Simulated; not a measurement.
# The vacancy V_Cl in AlClO (Pmmn) at charge 0

How does the lattice of AlClO (Pmmn) respond to V_Cl at charge 0, and which states lie at the filling edge? The model is a cell of 36 host atoms with 1 Cl taken out.

Program: an electronic-structure code. Level of theory: plane-wave PAW DFT, PBEsol; relaxation and single points of a defect supercell. Results are calculated unless marked as measured.

## 1. The structure

The cell holds 35 atoms: 12 Al, 11 Cl and 12 O. Its edges and angles: a = 9.417 Å, b = 7.924 Å, c = 8.287 Å, α = 90.0°, β = 90.0°, γ = 66.7°. It derives from AlClO (space group Pmmn). Nearest the centre at fractional (0.500, 0.500, 0.698): Al13 at 2.30 Å, Al24 at 2.30 Å, O23 at 2.89 Å, Cl6 at 3.14 Å, Cl29 at 3.14 Å, O20 at 3.20 Å, O10 at 3.20 Å, O32 at 3.20 Å.

As a file:

```xyz
35
Lattice="9.4166 0.0000 0.0000 3.1389 7.2757 0.0000 0.0000 0.0000 8.2875" Properties=species:S:1:pos:R:3 pbc="T T T"
Al    1.5694    3.6379    7.4646
Al    1.5694    0.0000    7.4646
Al    3.1389    5.4568    0.8229
Al    3.1389    1.8189    0.8229
Cl    0.0000    0.0000    5.7877
Cl    3.1389    3.6379    5.7877
Cl    1.5694    1.8189    2.4998
Cl    4.7083    5.4568    2.4998
O     1.5694    1.8189    7.8999
O     4.7083    5.4568    7.8999
O     0.0000    0.0000    0.3876
O     3.1389    3.6379    0.3876
Al    4.7083    3.6379    7.4646
Al    4.7083    0.0000    7.4646
Al    6.2777    5.4568    0.8229
Al    6.2777    1.8189    0.8229
Cl    3.1389    0.0000    5.7877
Cl    4.7083    1.8189    2.4998
Cl    7.8471    5.4568    2.4998
O     4.7083    1.8189    7.8999
O     7.8471    5.4568    7.8999
O     3.1389    0.0000    0.3876
O     6.2777    3.6379    0.3876
Al    7.8471    3.6379    7.4646
Al    7.8471    0.0000    7.4646
Al    9.4166    5.4568    0.8229
Al    9.4166    1.8189    0.8229
Cl    6.2777    0.0000    5.7877
Cl    9.4166    3.6379    5.7877
Cl    7.8471    1.8189    2.4998
Cl   10.9860    5.4568    2.4998
O     7.8471    1.8189    7.8999
O    10.9860    5.4568    7.8999
O     6.2777    0.0000    0.3876
O     9.4166    3.6379    0.3876
```

The host's dielectric constants go in as inputs: (3.43, 2.94, 3.12) for the electrons alone, (9.45, 5.08, 4.65) with the ions, computed on the host (DFPT, PBEsol, on the LDA cell), and a cell off the functional's own equilibrium shifts the ionic part.

The cell's shortest repeat is 7.9 Å.

Spin is on, and the cell's moment is fixed at 1 μB.

## 2. Relaxation, PBEsol

Random displacements of about 0.08 Å break the site symmetry at the start, so that the relaxation can reach a distorted minimum if there is one. Forces are taken at the zone centre alone. The electron count is odd, so at least one spin is unpaired; this run locks the moment at 1 μB.

q0_M1.relax_smeared/input.yaml reads:

```yaml
crystal:
  lattice:
    - [3.13885122, 0.0, 0.0]
    - [3.13885122, 7.27573412, 0.0]
    - [0.0, 0.0, 8.28747699]
  atoms:
    - { symbol: Al, position: [0.0, 0.5, 0.90070797] }
    - { symbol: Al, position: [0.5, 0.0, 0.90070797] }
    - { symbol: Al, position: [0.25, 0.75, 0.09929203] }
    - { symbol: Al, position: [0.75, 0.25, 0.09929203] }
    - { symbol: Cl, position: [0.0, 0.0, 0.69836152] }
    - { symbol: Cl, position: [0.5, 0.5, 0.69836152] }
    - { symbol: Cl, position: [0.25, 0.25, 0.30163848] }
    - { symbol: Cl, position: [0.75, 0.75, 0.30163848] }
    - { symbol: O, position: [0.25, 0.25, 0.95323127] }
    - { symbol: O, position: [0.75, 0.75, 0.95323127] }
    - { symbol: O, position: [0.0, 0.0, 0.04676873] }
    - { symbol: O, position: [0.5, 0.5, 0.04676873] }
  supercell: [3, 1, 1]
  defects: [{ vacancy: 17 }]
basis:
  ecutwfc: 420
  xc_grid: 2
hamiltonian:
  xc: pbesol
kpoints:
  mp_grid: { grid: [1, 1, 1] }
magnetization:
  spin_polarized: true
  initial_magnetization: 1
  spin_locking: { lock_magnetization: hard }
scf:
  occupations: { method: fermi_dirac, width: 0.01 }
  max_iter: 100
output:
  forces: true
  charged_corrections: { epsilon: [3.43, 2.94, 3.12], static_epsilon: [9.45, 5.08, 4.65] }
relax:
  f_tol: 0.01
  max_steps: 80
  random_displacement: { amplitude: 0.08, seed: 7 }
checkpoint:
  write: "../q0_M1.relax_smeared.run"
  compress: false
  write_wavefunctions: true
  write_every: 100000
```

Command:

```
> dft run input.yaml --threads 4 --pin off --max-ram 7536MiB --backend cpu --events-out ev --progress --plain --runs-dir out
```

Numbers of over 12 decimals in the logs are rounded to 6 here.

What it wrote:

```text
[... repeated set-up lines and file paths are left out, and long positions are rounded to six places ...]
Engine: dft, x86_64-unknown-linux-gnu
Pseudopotentials: kind: paw
Pseudopotential: Al, paw, valence charge 3, recommended cutoff 420 eV (normal), Al.paw
Pseudopotential: Cl, paw, valence charge 7, recommended cutoff 420 eV (normal), Cl.paw
Pseudopotential: O, paw, valence charge 6, recommended cutoff 420 eV (normal), O.paw
Functional definition: PBEsol
  exchange = pbesol_x
  correlation = pbesol_c
Crystal: 35 atoms, lattice volume = 567.794 Å³
Basis set: ecut = 420 eV, 11065 PW (Γ), exchange–correlation on 128×108×120 points (8 copies of the dense FFT grid, shifted against one another)
Bands: 128, of which v1, the nominal top of the filled ones, is band 93 counted from 1 (92 counted from 0)
Symmetry: 1 space group operations
k-points: 1
Non-local potential: Al, projectors of the file, l = 0: 2, l = 1: 2, l = 2: 1
Non-local potential: Cl, projectors of the file, l = 0: 2, l = 1: 2, l = 2: 2
Non-local potential: O, projectors of the file, l = 0: 2, l = 1: 2, l = 2: 1
PAW form: soft (Blöchl's): semilocal exchange-correlation on the pseudo side does not see the compensation charge
PAW frozen core: Al, regenerated for the run's functional, and the local potential with it (the file was generated under x = pbe(κ = 0.804, μ = 0.219515), c = pbe(β = 0.066725))
PAW frozen core: Cl, regenerated for the run's functional, and the local potential with it (the file was generated under x = pbe(κ = 0.804, μ = 0.219515), c = pbe(β = 0.066725))
PAW frozen core: O, regenerated for the run's functional, and the local potential with it (the file was generated under x = pbe(κ = 0.804, μ = 0.219515), c = pbe(β = 0.066725))
PAW one-centre angular grid: Al, 110 points (default); XC on 64 Gauss nodes
PAW one-centre angular grid: Cl, 110 points (default); XC on 64 Gauss nodes
PAW one-centre angular grid: O, 110 points (default); XC on 64 Gauss nodes
Initial density: superposition of atomic densities (chi_scale 0.1, normalization cell, long waves kept (reshape's long-wave potential 0.18 eV rms))
Starting moments: Σ|m| = 1 μB on 35 of 35 sites
Initial wavefunctions: pseudopotential atomic-orbital guess
Functional: x = pbesol(κ = 0.804, μ = 0.123457), c = pbesol(β = 0.046)
SCF iter   1: F=—  HF=-24754.873328 eV  |F-HF|=—  |Δ(HF+E_count)|=         —  Δρ=3.82e-2 (↑3.70e-2 ↓3.82e-2)  dr2=4.17e1  dr2_m=7.76e-2  M=1.000 μB ∫|m|=1.006 μB  β_m=0.30  ethr=3.10e-3  ⟨swp⟩=8.0  Hψ=1422  notcnv=0  defer=28
preconditioner: auto → Resta (q_TF=auto, 2.263 Å⁻¹)  ε∞=3.2  [insulator: Δε(μ)=2.192 eV  Ē_g=13.268 eV  σ=0.010 eV  W_gap=1.00  n_scr=108 (ndim 8)  ℏωp=19.8 eV  f_vac=0.099  D(μ)=0.00/eV (n_scr^D=0)  ε∞_Penn≈3.2]
spin=Collinear: Resta preconditioning applied to the charge; magnetization (m = ρ↑ − ρ↓) channel mixes plain (no charge-response kernel on spin).
SCF iter   2: F=—  HF=-24746.010943 eV  |F-HF|=—  |Δ(HF+E_count)|=    8.86e0  Δρ=1.77e-2 (↑1.68e-2 ↓1.77e-2)  dr2=9.55e0  dr2_m=4.28e-2  M=1.000 μB ∫|m|=1.010 μB  β_m=0.41  ethr=3.10e-3  ⟨swp⟩=3.0  Hψ=494  notcnv=0  defer=63
SCF iter   3: F=—  HF=-24743.661270 eV  |F-HF|=—  |Δ(HF+E_count)|=    2.35e0  Δρ=8.33e-3 (↑8.25e-3 ↓8.33e-3)  dr2=1.05e0  dr2_m=9.11e-3  M=1.000 μB ∫|m|=1.022 μB  β_m=0.63  ethr=3.10e-3  ⟨swp⟩=3.0  Hψ=446  notcnv=0  defer=63
SCF iter   4: F=—  HF=-24743.445841 eV  |F-HF|=—  |Δ(HF+E_count)|=   2.15e-1  Δρ=1.31e-3 (↑1.31e-3 ↓1.25e-3)  dr2=2.68e-2  dr2_m=1.46e-4  M=1.000 μB ∫|m|=1.038 μB  β_m=0.71  ethr=5.70e-4  ⟨swp⟩=4.5  Hψ=422  notcnv=0  defer=63
SCF iter   5: F=—  HF=-24743.454335 eV  |F-HF|=—  |Δ(HF+E_count)|=   8.49e-3  Δρ=4.35e-4 (↑4.22e-4 ↓4.35e-4)  dr2=3.26e-3  dr2_m=1.58e-5  M=1.000 μB ∫|m|=1.038 μB  β_m=0.72  ethr=1.45e-5  ⟨swp⟩=4.5  Hψ=527  notcnv=0  defer=63
SCF iter   6: F=—  HF=-24743.456731 eV  |F-HF|=—  |Δ(HF+E_count)|=   2.40e-3  Δρ=2.19e-4 (↑2.18e-4 ↓2.19e-4)  dr2=8.52e-4  dr2_m=4.16e-6  M=1.000 μB ∫|m|=1.038 μB  β_m=0.72  ethr=1.76e-6  ⟨swp⟩=3.0  Hψ=389  notcnv=0  defer=63
SCF iter   7: F=—  HF=-24743.458110 eV  |F-HF|=—  |Δ(HF+E_count)|=   1.38e-3  Δρ=5.24e-5 (↑5.24e-5 ↓5.21e-5)  dr2=8.89e-5  dr2_m=2.82e-7  M=1.000 μB ∫|m|=1.038 μB  β_m=0.75  ethr=4.61e-7  ⟨swp⟩=2.5  Hψ=386  notcnv=0  defer=63
SCF iter   8: F=—  HF=-24743.458211 eV  |F-HF|=—  |Δ(HF+E_count)|=   1.02e-4  Δρ=2.15e-5 (↑2.08e-5 ↓2.15e-5)  dr2=1.21e-5  dr2_m=2.02e-8  M=1.000 μB ∫|m|=1.038 μB  β_m=0.78  ethr=4.81e-8  ⟨swp⟩=3.5  Hψ=419  notcnv=0  defer=63
SCF iter   9: F=—  HF=-24743.458226 eV  |F-HF|=—  |Δ(HF+E_count)|=   1.43e-5  Δρ=1.35e-5 (↑1.25e-5 ↓1.35e-5)  dr2=3.14e-6  dr2_m=7.52e-9  M=1.000 μB ∫|m|=1.038 μB  β_m=0.69  ethr=1.35e-9  ⟨swp⟩=5.0  Hψ=835  notcnv=0
SCF iter  10: F=-24743.458227 eV  HF=-24743.458227 eV  |F-HF|=2.79e-7  |Δ(HF+E_count)|=   8.48e-7  Δρ=3.03e-6 (↑3.03e-6 ↓2.76e-6)  dr2=1.68e-7  dr2_m=3.30e-9  M=1.000 μB ∫|m|=1.038 μB  ethr=1.35e-9  ⟨swp⟩=4.0  Hψ=745  notcnv=0
SCF 1 converged in 10 iterations: F = -24743.458227 eV  dr2 = 1.68e-7
  greatest PAW one-centre occupation: 0.911 electrons in one spin orbital (limit 2), on the Cl atom at site 5 (counted from 0), in its partial waves of l = 0
relax step   1: F+E_penalty+E_count = -24743.45822693 eV  Δ(F+E_penalty+E_count) = +0.000e0 eV  max|allowed force component| = 1.991e0 eV/Å  Δτ_max = 0.0000 Å  (10 SCF iters, dr2 threshold 2.50e-6 eV, accepted)
[... the SCF cycles and remarks between the steps are left out from here to the last step ...]
relax step   2: F+E_penalty+E_count = -24744.39546119 eV  Δ(F+E_penalty+E_count) = -9.372e-1 eV  max|allowed force component| = 1.307e0 eV/Å  Δτ_max = 0.1074 Å  (6 SCF iters, dr2 threshold 1.00e-4 eV, accepted)
relax step   3: F+E_penalty+E_count = -24744.88899537 eV  Δ(F+E_penalty+E_count) = -4.935e-1 eV  max|allowed force component| = 1.807e-1 eV/Å  Δτ_max = 0.1044 Å  (6 SCF iters, dr2 threshold 1.00e-4 eV, accepted)
relax step   4: F+E_penalty+E_count = -24744.90245912 eV  Δ(F+E_penalty+E_count) = -1.346e-2 eV  max|allowed force component| = 8.147e-2 eV/Å  Δτ_max = 0.0370 Å  (6 SCF iters, dr2 threshold 2.04e-6 eV, accepted)
relax step   5: F+E_penalty+E_count = -24744.90372355 eV  Δ(F+E_penalty+E_count) = -1.264e-3 eV  max|allowed force component| = 1.037e-2 eV/Å  Δτ_max = 0.0099 Å  (6 SCF iters, dr2 threshold 4.15e-7 eV, accepted)
SCF iter   1: F=—  HF=-24744.902971 eV  |F-HF|=—  |Δ(HF+E_count)|=         —  Δρ=3.14e-5 (↑3.05e-5 ↓3.14e-5)  dr2=2.19e-5  dr2_m=4.25e-7  M=1.000 μB ∫|m|=1.037 μB  β_m=0.30  ethr=1.23e-7  ⟨swp⟩=4.5  Hψ=617  notcnv=0  defer=62
SCF iter   2: F=—  HF=-24744.903772 eV  |F-HF|=—  |Δ(HF+E_count)|=   8.02e-4  Δρ=2.19e-5 (↑2.13e-5 ↓2.19e-5)  dr2=1.02e-5  dr2_m=2.36e-7  M=1.000 μB ∫|m|=1.037 μB  β_m=0.61  ethr=1.18e-8  ⟨swp⟩=1.5  Hψ=297  notcnv=0  defer=62
SCF iter   3: F=—  HF=-24744.903770 eV  |F-HF|=—  |Δ(HF+E_count)|=   2.30e-6  Δρ=5.05e-6 (↑5.01e-6 ↓5.05e-6)  dr2=4.83e-7  dr2_m=8.35e-9  M=1.000 μB ∫|m|=1.037 μB  β_m=0.60  ethr=5.50e-9  ⟨swp⟩=2.0  Hψ=332  notcnv=0  defer=62
iter 4 did not close the SCF: its close was put off for a magnetic moment that had not settled (scf_convergence_deferred on its scf_iter line)
SCF iter   4: F=-24744.903770 eV  HF=-24744.903770 eV  |F-HF|=2.27e-8  |Δ(HF+E_count)|=   7.87e-8  Δρ=1.88e-6 (↑1.88e-6 ↓1.77e-6)  dr2=7.31e-8  dr2_m=9.03e-10  M=1.000 μB ∫|m|=1.037 μB  β_m=0.68  ethr=5.41e-11  ⟨swp⟩=4.5  Hψ=808  notcnv=0
SCF iter   5: F=-24744.903770 eV  HF=-24744.903770 eV  |F-HF|=3.64e-11  |Δ(HF+E_count)|=   5.27e-9  Δρ=4.96e-7 (↑4.68e-7 ↓4.96e-7)  dr2=7.44e-9  dr2_m=5.41e-11  M=1.000 μB ∫|m|=1.037 μB  ethr=3.95e-11  ⟨swp⟩=2.0  Hψ=771  notcnv=0
SCF 6 converged in 5 iterations: F = -24744.903770 eV  dr2 = 7.44e-9
relax step   6: F+E_penalty+E_count = -24744.90376969 eV  Δ(F+E_penalty+E_count) = -4.614e-5 eV  max|allowed force component| = 1.247e-3 eV/Å  Δτ_max = 0.0017 Å  (5 SCF iters, accepted)
NSCF: frozen V_eff on 1 k-points
the band table was solved once a step of the walk had ended and its energy, with any forces and stress, was formed, with the checks that follow a solve (1553 applications of the Hamiltonian). They found nothing against the state; [...]
SCF converged after 5 iterations
Magnetization: 1.0000 μB (93.0000 up, 92.0000 down)
Absolute magnetization: 1.0406 μB (∫|ρ↑−ρ↓|, with the PAW one-centre terms)
Spin contamination: 0.0020 ħ² per cell (⟨S²⟩ above its minimum at these occupations)
Per-site moments (μB) at R_I (Å): [(0.00231846, 0.769826), (0.000518137, 0.771143), (0.000856345, 0.770338), [... 32 left out ...]
Free energy (F): -24744.903770 eV
Harris-Foulkes:  -24744.903770 eV  (|F-HF|=3.64e-11)
Internal energy: -24744.903770 eV  (E = F + TS)
E sigma→0 (E₀):  -24744.903770 eV
Fermi energy:    6.402778 (↑ 7.236320, ↓ 4.790425) eV
--- Per-component energies (eV) ---
  E_band       = -567.854780
  E_kinetic    = 4226.405900
  E_local      = -12356.145061  (includes V_loc(G=0)·N_el)
  E_nonlocal   = 1006.136046
  E_hartree    = 4920.349307
  E_xc         = -2535.004214
  E_vxc        = -2837.323990  (∫ρ·V_xc dr)
  E_paw        = -14349.290095  (= ΣΔE_a)
  E_vpaw       = -447.656304  (= ΣTr[D̂ρ^β])
  E_aug_tail   = 0.030890  (compensation charges beyond the density's cutoff)
  E_ewald      = -5658.902419
  E_core_change = 1.515876  (= ΣΔE_core)
  E_smearing   = -0.000000  (= −TS)
  E_closure    = -0.000000  (closes the sum)
  Σ components = -24744.903770   (vs F -24744.903770, Δ=0.00e0)
--- Forces (eV/Å), atoms counted from 1 ---
  atom   1  Al     0.00034283     0.00004820     0.00036890
  atom   2  Al     0.00005645     0.00037841     0.00031216
  atom   3  Al    -0.00001426    -0.00018517     0.00004958
  atom   4  Al     0.00024057    -0.00005756    -0.00019188
  atom   5  Cl    -0.00005157     0.00001521    -0.00092503
  atom   6  Cl    -0.00050150     0.00021763    -0.00092503
  atom   7  Cl    -0.00020399    -0.00015456    -0.00005550
  atom   8  Cl     0.00024451    -0.00036714    -0.00004086
  atom   9  O     -0.00024742     0.00036915     0.00011263
  atom  10  O     -0.00061879     0.00004974     0.00074755
  atom  11  O      0.00005078    -0.00005138     0.00051190
  atom  12  O     -0.00030033    -0.00002486     0.00016119
  atom  13  Al     0.00022975     0.00003011    -0.00063010
  atom  14  Al     0.00002208     0.00041163    -0.00027427
  atom  15  Al    -0.00018311     0.00068383     0.00048937
  atom  16  Al    -0.00002167    -0.00087374     0.00073960
  atom  17  Cl     0.00036028    -0.00002125    -0.00024207
  atom  18  Cl    -0.00012968     0.00007349    -0.00010100
  atom  19  Cl    -0.00000428    -0.00002636    -0.00019838
  atom  20  O     -0.00054298    -0.00007007     0.00043988
  atom  21  O     -0.00020471    -0.00036122     0.00007879
  atom  22  O      0.00015759     0.00024647     0.00066943
  atom  23  O      0.00037399    -0.00003893    -0.00106845
  atom  24  Al     0.00020388    -0.00001946     0.00093961
  atom  25  Al    -0.00007733    -0.00052765     0.00035968
  atom  26  Al     0.00055260     0.00018661     0.00023154
  atom  27  Al     0.00028323    -0.00027385     0.00066605
  atom  28  Cl    -0.00022246    -0.00007494    -0.00026452
  atom  29  Cl     0.00006151    -0.00000375    -0.00124681
  atom  30  Cl    -0.00003866     0.00007054    -0.00093487
  atom  31  Cl    -0.00020883     0.00021990    -0.00015979
  atom  32  O      0.00041159     0.00057873    -0.00012120
  atom  33  O      0.00012287    -0.00047611     0.00002309
  atom  34  O     -0.00012388    -0.00008290     0.00048770
  atom  35  O     -0.00002158     0.00004796     0.00001120
  max |Σ_I F_I| component: 6.33e-5 eV/Å
--- Band table (eV) ---
  k-point 0 ↑: bands = ["-16.2640", "-15.4057", "-15.3966", "-15.0965", [... 120 left out ...] "12.9320", "13.0153", "13.0742", "13.1654"]
  k-point 0 ↓: bands = ["-16.2469", "-15.3878", "-15.3809", "-15.0695", [... 120 left out ...] "12.9856", "13.0627", "13.1886", "13.2863"]
--- Relaxed structure (6 steps of the walk, 6 accepted, 0 SCFs on fresh bases) ---
  F+E_penalty+E_count = -24744.90376969 eV   max|allowed force component| = 1.247e-3 eV/Å
  atoms:
    - { symbol: Al, position: [0.002154, 0.498084, 0.896109] }
    - { symbol: Al, position: [0.169041, -0.001715, 0.899159] }
    - { symbol: Al, position: [0.085916, 0.747734, 0.096886] }
    - { symbol: Al, position: [0.251876, 0.249515, 0.097568] }
    - { symbol: Cl, position: [0.002151, -0.001912, 0.696836] }
    - { symbol: Cl, position: [0.176780, 0.497683, 0.695316] }
    - { symbol: Cl, position: [0.084362, 0.250668, 0.298703] }
    - { symbol: Cl, position: [0.250380, 0.750959, 0.301455] }
    - { symbol: O, position: [0.085211, 0.248907, 0.949542] }
    - { symbol: O, position: [0.253555, 0.748758, 0.952937] }
    - { symbol: O, position: [0.002149, -0.001909, 0.044508] }
    - { symbol: O, position: [0.169638, 0.498323, 0.043668] }
    - { symbol: Al, position: [0.340300, 0.498067, 0.901887] }
    - { symbol: Al, position: [0.502154, -0.001916, 0.900133] }
    - { symbol: Al, position: [0.417864, 0.750575, 0.100518] }
    - { symbol: Al, position: [0.586444, 0.245598, 0.100521] }
    - { symbol: Cl, position: [0.337919, -0.007934, 0.697049] }
    - { symbol: Cl, position: [0.418484, 0.247125, 0.301604] }
    - { symbol: Cl, position: [0.585827, 0.749032, 0.301602] }
    - { symbol: O, position: [0.420772, 0.247489, 0.953170] }
    - { symbol: O, position: [0.583543, 0.748679, 0.953166] }
    - { symbol: O, position: [0.334488, 2.4001592354671264e-5, 0.045893] }
    - { symbol: O, position: [0.502144, 0.498088, 0.052526] }
    - { symbol: Al, position: [0.663989, 0.498103, 0.901839] }
    - { symbol: Al, position: [0.835263, -0.002113, 0.899162] }
    - { symbol: Al, position: [0.752425, 0.746647, 0.097558] }
    - { symbol: Al, position: [0.918377, 0.248451, 0.096881] }
    - { symbol: Cl, position: [0.666384, 0.004111, 0.697051] }
    - { symbol: Cl, position: [0.827567, 0.498469, 0.695307] }
    - { symbol: Cl, position: [0.753909, 0.245252, 0.301472] }
    - { symbol: Cl, position: [0.919945, 0.745497, 0.298703] }
    - { symbol: O, position: [0.750748, 0.247414, 0.952949] }
    - { symbol: O, position: [0.919101, 0.747263, 0.949541] }
    - { symbol: O, position: [0.669822, -0.003858, 0.045898] }
    - { symbol: O, position: [0.834672, 0.497848, 0.043654] }
```

The job ended after 13 s (4 threads of Intel Xeon 6975P-C (Granite Rapids), shared host; peak memory 0.88 GiB).

Relaxation path:

```
step  energy less that of the first step (eV)  largest force component (eV/Å)
   1                                   0.0000                          1.9909
   2                                  -0.9372                          1.3067
   3                                  -1.4308                          0.1807
   4                                  -1.4442                          0.0815
   5                                  -1.4455                          0.0104
   6                                  -1.4455                          0.0012
```

The atoms that moved most (Å, from the sites as typed, ahead of the random displacement, the mean shift of all atoms taken out):

| atom | dx | dy | dz | length |
| --- | --- | --- | --- | --- |
| Cl6 | 0.074 | -0.003 | -0.016 | 0.075 |
| Cl29 | -0.073 | 0.003 | -0.016 | 0.075 |
| O23 | 0.000 | 0.000 | 0.057 | 0.057 |
| Al13 | 0.045 | 0.000 | 0.019 | 0.049 |
| Al24 | -0.045 | 0.000 | 0.019 | 0.049 |
| Cl28 | -0.004 | 0.044 | -0.001 | 0.044 |
| Cl17 | 0.004 | -0.044 | -0.001 | 0.044 |
| Al1 | 0.000 | 0.000 | -0.028 | 0.028 |

Final coordinates:

```xyz
35
Lattice="9.4166 0.0000 0.0000 3.1389 7.2757 0.0000 0.0000 0.0000 8.2875" Properties=species:S:1:pos:R:3 pbc="T T T"
Al    1.5837    3.6239    7.4265
Al    1.5864   -0.0125    7.4518
Al    3.1561    5.4403    0.8029
Al    3.1550    1.8154    0.8086
Cl    0.0143   -0.0139    5.7750
Cl    3.2268    3.6210    5.7624
Cl    1.5812    1.8238    2.4755
Cl    4.7149    5.4638    2.4983
O     1.5837    1.8110    7.8693
O     4.7379    5.4478    7.8974
O     0.0142   -0.0139    0.3689
O     3.1616    3.6257    0.3619
Al    4.7678    3.6238    7.4744
Al    4.7225   -0.0139    7.4598
Al    6.2908    5.4610    0.8330
Al    6.2932    1.7869    0.8331
Cl    3.1571   -0.0577    5.7768
Cl    4.7164    1.7980    2.4995
Cl    7.8676    5.4498    2.4995
O     4.7391    1.8007    7.8994
O     7.8450    5.4472    7.8993
O     3.1498    0.0002    0.3803
O     6.2919    3.6240    0.4353
Al    7.8160    3.6241    7.4740
Al    7.8587   -0.0154    7.4518
Al    9.4289    5.4324    0.8085
Al    9.4278    1.8077    0.8029
Cl    6.2879    0.0299    5.7768
Cl    9.3574    3.6267    5.7623
Cl    7.8690    1.7844    2.4984
Cl   11.0027    5.4240    2.4755
O     7.8461    1.8001    7.8975
O    11.0003    5.4369    7.8693
O     6.2953   -0.0281    0.3804
O     9.4224    3.6222    0.3618
```

The largest force component ends at 0.0012 eV/Å, within the tolerance of 0.01 eV/Å. The energy fell by 1.45 eV, counted from the randomly displaced start.

The atoms nearest to the centre after the run:

```csv
atom,distance (Å)
Al13,2.264
Al24,2.283
O23,2.935
Cl6,3.051
Cl29,3.080
O10,3.178
O21,3.192
O20,3.194
O32,3.208
```

[end of part 1 of 2]

[Logs are printed without paths, hosts, clocks, repeated set-up lines and the standing remarks that a program may print on its own settings, such as how far it seeks lower states.]

[Hosts, paths, dates, database ids (printed as entryN), source tags and the programs' standing remarks are cut or masked in the printed files.]

[A defect's name tells the site on which it was built; relaxed atoms can leave that site.]

[For some hosts the program warned that the k-mesh of the response run may be too coarse for force constants and the static dielectric constant; such warnings are not shown here.]
